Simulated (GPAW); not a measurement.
# CdTe (F-43m): changed settings of a GW run in GPAW

Aim: change inputs of a GW run on CdTe (F-43m) and see what moves.

Main program and level: GPAW 26.7.0; LDA and many-body steps on it, plane waves.

The database entry behind the starting cell differs from later determinations by our own check (an axis about 1.1 % short against later determinations), so it need not match the best structure at ambient conditions.

## (1) Starting point

The structure is cubic, space group F-43m (No. 216). Conventional cell: a = 6.410 Å, b = 6.410 Å, c = 6.410 Å, α = 90.00°, β = 90.00°, γ = 90.00°. Nearest to Cd lie 4 Te at 2.78 Å. Te has 4 Cd at 2.78 Å nearest. Farther neighbours and most contacts between anions are not listed.

As a file:

```cif
data_structure
_symmetry_space_group_name_H-M 'P 1'
_symmetry_Int_Tables_number 1
_cell_length_a 4.5326
_cell_length_b 4.5326
_cell_length_c 4.5326
_cell_angle_alpha 60.000
_cell_angle_beta 60.000
_cell_angle_gamma 60.000
_cell_volume 65.84
loop_
_atom_site_label
_atom_site_type_symbol
_atom_site_fract_x
_atom_site_fract_y
_atom_site_fract_z
_atom_site_occupancy
Cd1 Cd 0.00000 0.00000 0.00000 1
Te2 Te 0.25000 0.25000 0.25000 1
```

The cell and positions come from the Crystallography Open Database and are kept as given unless a step says otherwise. Spin-orbit coupling is left out unless a step names it.

## (2) Base

This step: GPAW 26.7.0; G0W0 on LDA, plane waves, PAW.

G0W0 replaces the xc potential by the self-energy, built once from these orbitals. Only a window of levels is corrected, while the sums run over the empty bands that the input names.

Input file run.py:

```python
import json
import numpy as np
from gpaw.mpi import world
from gpaw.response.g0w0 import G0W0

gw = G0W0('full.gpw',
    filename='gw',
    kpts=[0],
    bands=(7, 11),
    ecut=100,
    nbands=149,
    integrate_gamma='WS',
    mpa={'npoles': 4, 'wrange': [0, 40], 'varpi': 20.0, 'eta0': 0.01, 'eta_rest': 1.0, 'alpha': 1})
gw.calculate()
res = {mode: {k: v for k, v in r.items() if k != 'sigma_eskwn'}
       for mode, r in gw.all_results.items()}

if world.rank == 0:
    with open('result.json', 'w') as f:
        json.dump(res, f, default=lambda x: x.tolist())
```

Command:

```bash
mpirun -n 4 gpaw python run.py
```

Numbers of over 12 decimals in the logs are rounded to 6 here.

The log of the run:

```text
Using integrator: PointIntegrator
FrequencyGridDescriptor(from 0.000+0.010j to 40.000+20.000j eV, 8 points)
Nonperiodic BCs:  [False False False]
Using integrator: PointIntegrator
FrequencyGridDescriptor(from 0.000+0.010j to 40.000+20.000j eV, 8 points)
Nonperiodic BCs:  [False False False]
  ___  _ _ _
 |   || | | |
 | | || | | |
 |__ ||_____|
 |___|

BZ k-points: Symmetries present (total): 24

  [... matrices ...]
64 k-points: 4 x 4 x 4 Monkhorst-Pack grid + [1/8,1/8,1/8]
8 k-points in the irreducible part of the Brillouin zone
       k-points in crystal coordinates                weights
   0:     0.00000000    0.00000000    0.00000000          1/64
   1:     0.25000000    0.25000000    0.00000000          6/64
   2:     0.25000000    0.25000000    0.25000000          8/64
   3:     0.50000000    0.25000000   -0.25000000          6/64
   4:     0.50000000    0.25000000    0.25000000         12/64
   5:     0.50000000    0.50000000    0.00000000          3/64
   6:     0.50000000    0.50000000    0.25000000         24/64
   7:     0.50000000    0.50000000    0.50000000          4/64

Distributing spins, k-points and bands (1 x 1 x 4) over 4 processes
Number of blocks: 1

Quasi particle states:
k-points (IBZ indices): [0]
Band range: (7, 11)
  [... matrices ...]
Computational parameters:
Plane wave cut-off: 100 eV
Number of bands: 149
Coulomb cutoff: None
Broadening: 0.1 eV

fxc modes: GW
Kernel: RPA
Using multipole approximation:
  Number of poles: 4
  Energy range: Re(E[-1]) = 1.470 Hartree
  Imaginary range: Im(E[-1]) = 0.735 Hartree
  Imaginary shift: Im(E[1]) = 0.037 Hartree
  Imaginary Origin shift: Im(E[0])= 0.000 Hartree
Summing all q:

Calculating screened Coulomb potential
No Coulomb truncation
FrequencyGridDescriptor(from 0.000+0.010j to 40.000+20.000j eV, 8 points)
Removing empty qpoint cache files...

Calculating chi0 body with:
    Ground state adapter containing:
    Number of spins: 1
    Number of kpoints: 64
    Number of irreducible kpoints: 8
    Number of completely occupied states: 9
    Number of partially occupied states: 9
    Occupied states memory: 1.8984375 M / cpu

    Linear response parametrization:
    q_c: [0.0, 0.0, 0.0]
    Number of frequency points: 8
    Planewave cutoff: 100.0
    Number of bands: 149
    Number of planewaves: 169
    Broadening (eta): 1e-06
    comm.size: 4
    kncomm.size: 4
    blockcomm.size: 1

    Memory estimate of potentially large arrays:
        chi0_wGG: 3.486450 M / cpu
Integrating chi0 body.

Symmetries of q_c:
    Direct symmetries (Uq -> q): 24
    Indirect symmetries (TUq -> q): 24
In total 48 allowed symmetries.

  [... matrices ...]
8 groups of equivalent kpoints. 87.5% reduction.

Integral kind: response function
Integrating chi0 head and wings.

Symmetries of q_c:
    Direct symmetries (Uq -> q): 24
    Indirect symmetries (TUq -> q): 24
In total 48 allowed symmetries.

  [... matrices ...]
8 groups of equivalent kpoints. 87.5% reduction.

Integral kind: response function wings

Calculating chi0 body with:
    Ground state adapter containing:
    Number of spins: 1
    Number of kpoints: 64
    Number of irreducible kpoints: 8
    Number of completely occupied states: 9
    Number of partially occupied states: 9
    Occupied states memory: 1.8984375 M / cpu

    Linear response parametrization:
[... the further q-points ...]

Results:
f:      Occupation numbers
eps:     KS-eigenvalues [eV]
vxc:     KS vxc [eV]
exx:     Exact exchange [eV]
sigma:   Self-energies [eV]
dsigma:  Self-energy derivatives
Z:       Renormalization factors
qp:      QP-energies [eV]

k-point 0 (0): (0.000, 0.000, 0.000)                GW
band       f     eps     vxc     exx   sigma  dsigma       Z      qp
                                                                   GW
   7   1.000   3.777 -16.571 -18.178   1.377  -0.288   0.776   3.600
   8   1.000   3.777 -16.571 -18.178   1.377  -0.288   0.776   3.600
   9   0.000   4.385 -13.972  -9.625  -3.380  -0.256   0.796   5.155
  10   0.000   8.267 -11.406  -6.804  -4.037  -0.280   0.781   8.709
```

Elapsed: 42 s, on 4 MPI ranks of Arm Neoverse V2, shared host; peak memory 1.3 GiB.

Numbers from this step:

```
G0W0 gap on the points computed              : 1.555 eV
least direct G0W0 gap on the computed points : 1.555 eV
Z at the valence top                         : 0.7765
Z at the conduction bottom                   : 0.7959
starting gap on the mesh                     : 0.6080 eV
k of the valence top                         : 0, 0, 0
k of the conduction bottom                   : 0, 0, 0
```

The gap on the mesh goes from 0.61 eV to 1.55 eV, a correction of +0.95 eV.

## (3) Number of poles

run.py, as its differences from that of step 2:

```diff
@@ -12,3 +12,3 @@
     integrate_gamma='WS',
-    mpa={'npoles': 4, 'wrange': [0, 40], 'varpi': 20.0, 'eta0': 0.01, 'eta_rest': 1.0, 'alpha': 1})
+    mpa={'npoles': 8, 'wrange': [0, 60], 'varpi': 20.0, 'eta0': 0.01, 'eta_rest': 1.0, 'alpha': 1})
 gw.calculate()
```

Command:

```bash
mpirun -n 4 gpaw python run.py
```

The log of the run:

```text
Using integrator: PointIntegrator
FrequencyGridDescriptor(from 0.000+0.010j to 60.000+20.000j eV, 16 points)
Nonperiodic BCs:  [False False False]
Using integrator: PointIntegrator
FrequencyGridDescriptor(from 0.000+0.010j to 60.000+20.000j eV, 16 points)
Nonperiodic BCs:  [False False False]
  ___  _ _ _
 |   || | | |
 | | || | | |
 |__ ||_____|
 |___|

BZ k-points: Symmetries present (total): 24

  [... matrices ...]
64 k-points: 4 x 4 x 4 Monkhorst-Pack grid + [1/8,1/8,1/8]
8 k-points in the irreducible part of the Brillouin zone
       k-points in crystal coordinates                weights
   0:     0.00000000    0.00000000    0.00000000          1/64
   1:     0.25000000    0.25000000    0.00000000          6/64
   2:     0.25000000    0.25000000    0.25000000          8/64
[...]
6:     0.50000000    0.50000000    0.25000000         24/64
   7:     0.50000000    0.50000000    0.50000000          4/64

Distributing spins, k-points and bands (1 x 1 x 4) over 4 processes
Number of blocks: 1

Quasi particle states:
k-points (IBZ indices): [0]
Band range: (7, 11)
  [... matrices ...]
Computational parameters:
Plane wave cut-off: 100 eV
Number of bands: 149
Coulomb cutoff: None
Broadening: 0.1 eV

fxc modes: GW
Kernel: RPA
Using multipole approximation:
  Number of poles: 8
  Energy range: Re(E[-1]) = 2.205 Hartree
  Imaginary range: Im(E[-1]) = 0.735 Hartree
  Imaginary shift: Im(E[1]) = 0.037 Hartree
  Imaginary Origin shift: Im(E[0])= 0.000 Hartree
Summing all q:

Calculating screened Coulomb potential
No Coulomb truncation
FrequencyGridDescriptor(from 0.000+0.010j to 60.000+20.000j eV, 16 points)
Removing empty qpoint cache files...

Calculating chi0 body with:
    Ground state adapter containing:
    Number of spins: 1
    Number of kpoints: 64
    Number of irreducible kpoints: 8
    Number of completely occupied states: 9
    Number of partially occupied states: 9
    Occupied states memory: 1.8984375 M / cpu

    Linear response parametrization:
    q_c: [0.0, 0.0, 0.0]
    Number of frequency points: 16
    Planewave cutoff: 100.0
    Number of bands: 149
    Number of planewaves: 169
    Broadening (eta): 1e-06
    comm.size: 4
    kncomm.size: 4
    blockcomm.size: 1

    Memory estimate of potentially large arrays:
        chi0_wGG: 6.972900390625 M / cpu
Integrating chi0 body.

Symmetries of q_c:
    Direct symmetries (Uq -> q): 24
    Indirect symmetries (TUq -> q): 24
In total 48 allowed symmetries.

  [... matrices ...]
8 groups of equivalent kpoints. 87.5% reduction.

Integral kind: response function
Integrating chi0 head and wings.

Symmetries of q_c:
    Direct symmetries (Uq -> q): 24
    Indirect symmetries (TUq -> q): 24
In total 48 allowed symmetries.

  [... matrices ...]
8 groups of equivalent kpoints. 87.5% reduction.

Integral kind: response function wings

Calculating chi0 body with:
    Ground state adapter containing:
    Number of spins: 1
    Number of kpoints: 64
    Number of irreducible kpoints: 8
    Number of completely occupied states: 9
    Number of partially occupied states: 9
    Occupied states memory: 1.8984375 M / cpu

    Linear response parametrization:
[... the further q-points ...]

Results:
f:      Occupation numbers
eps:     KS-eigenvalues [eV]
vxc:     KS vxc [eV]
exx:     Exact exchange [eV]
sigma:   Self-energies [eV]
dsigma:  Self-energy derivatives
Z:       Renormalization factors
qp:      QP-energies [eV]

k-point 0 (0): (0.000, 0.000, 0.000)                GW
band       f     eps     vxc     exx   sigma  dsigma       Z      qp
                                                                   GW
   7   1.000   3.777 -16.571 -18.178   1.395  -0.307   0.765   3.616
   8   1.000   3.777 -16.571 -18.178   1.395  -0.307   0.765   3.616
   9   0.000   4.385 -13.972  -9.625  -3.402  -0.272   0.786   5.128
  10   0.000   8.267 -11.406  -6.804  -4.028  -0.297   0.771   8.710
```

Run time: 65 s. Hardware: 4 MPI ranks; peak memory 1.6 GiB; 4.3 min of CPU time.

This step gave:

```
G0W0 gap on the points computed              : 1.512 eV
least direct G0W0 gap on the computed points : 1.512 eV
Z at the valence top                         : 0.7649
Z at the conduction bottom                   : 0.7859
starting gap on the mesh                     : 0.6080 eV
k of the valence top                         : 0, 0, 0
k of the conduction bottom                   : 0, 0, 0
```

Against G0W0 in GPAW (4×4×4 mesh, 149 bands, screening to 100 eV, multipole), the gap moves by −0.043 eV.

## (4) The runs together

Times are wall times on 4 MPI ranks of Arm Neoverse V2, shared host, good to a factor of about two.

```csv
run,mesh,bands,screening cutoff (eV),DFT gap (eV),gap on the mesh (eV),direct (eV),time
base,4×4×4,149,100,0.608,1.555,1.555,42 s
number of poles,4×4×4,149,100,0.608,1.512,1.512,65 s
```

## (5) Outcome

```yaml
base: 1.555 eV
number_of_poles: 1.512 eV
known_limits: not at the basis limit; no spin-orbit coupling; coarse k mesh
```

What this shows: Number of poles: −0.043 eV against base. Bands and cutoff are finite, so the gap is not at the basis limit. The miss can reach some tenths of an eV and take either sign; the mesh is an error of its own. These stock PAW sets were not made for GW; the filled d or f shell of Te lies in the frozen core, which bears on start and correction. In the G0W0 runs levels were corrected at 1 k point alone, so a gap called «on the mesh» is the least over those, and an edge elsewhere would be missed. The 4×4×4 mesh is coarse for this cell, which bears on the long-range parts of exchange and screening. The many-body steps are scalar-relativistic: spin-orbit coupling is not in them.

[Paths, hosts, dates, memory and timing lines, banners, echoed tables and standing remarks are left out of the program output.]

[Logs are printed without paths, hosts, clocks, repeated set-up lines and the standing remarks that a program may print on its own settings, such as how far it seeks lower states.]

[Runs of the session that timed out or met a known fault of the program may be left out.]

[Hosts, paths, dates, database ids (printed as entryN), source tags and the programs' standing remarks are cut or masked in the printed files.]
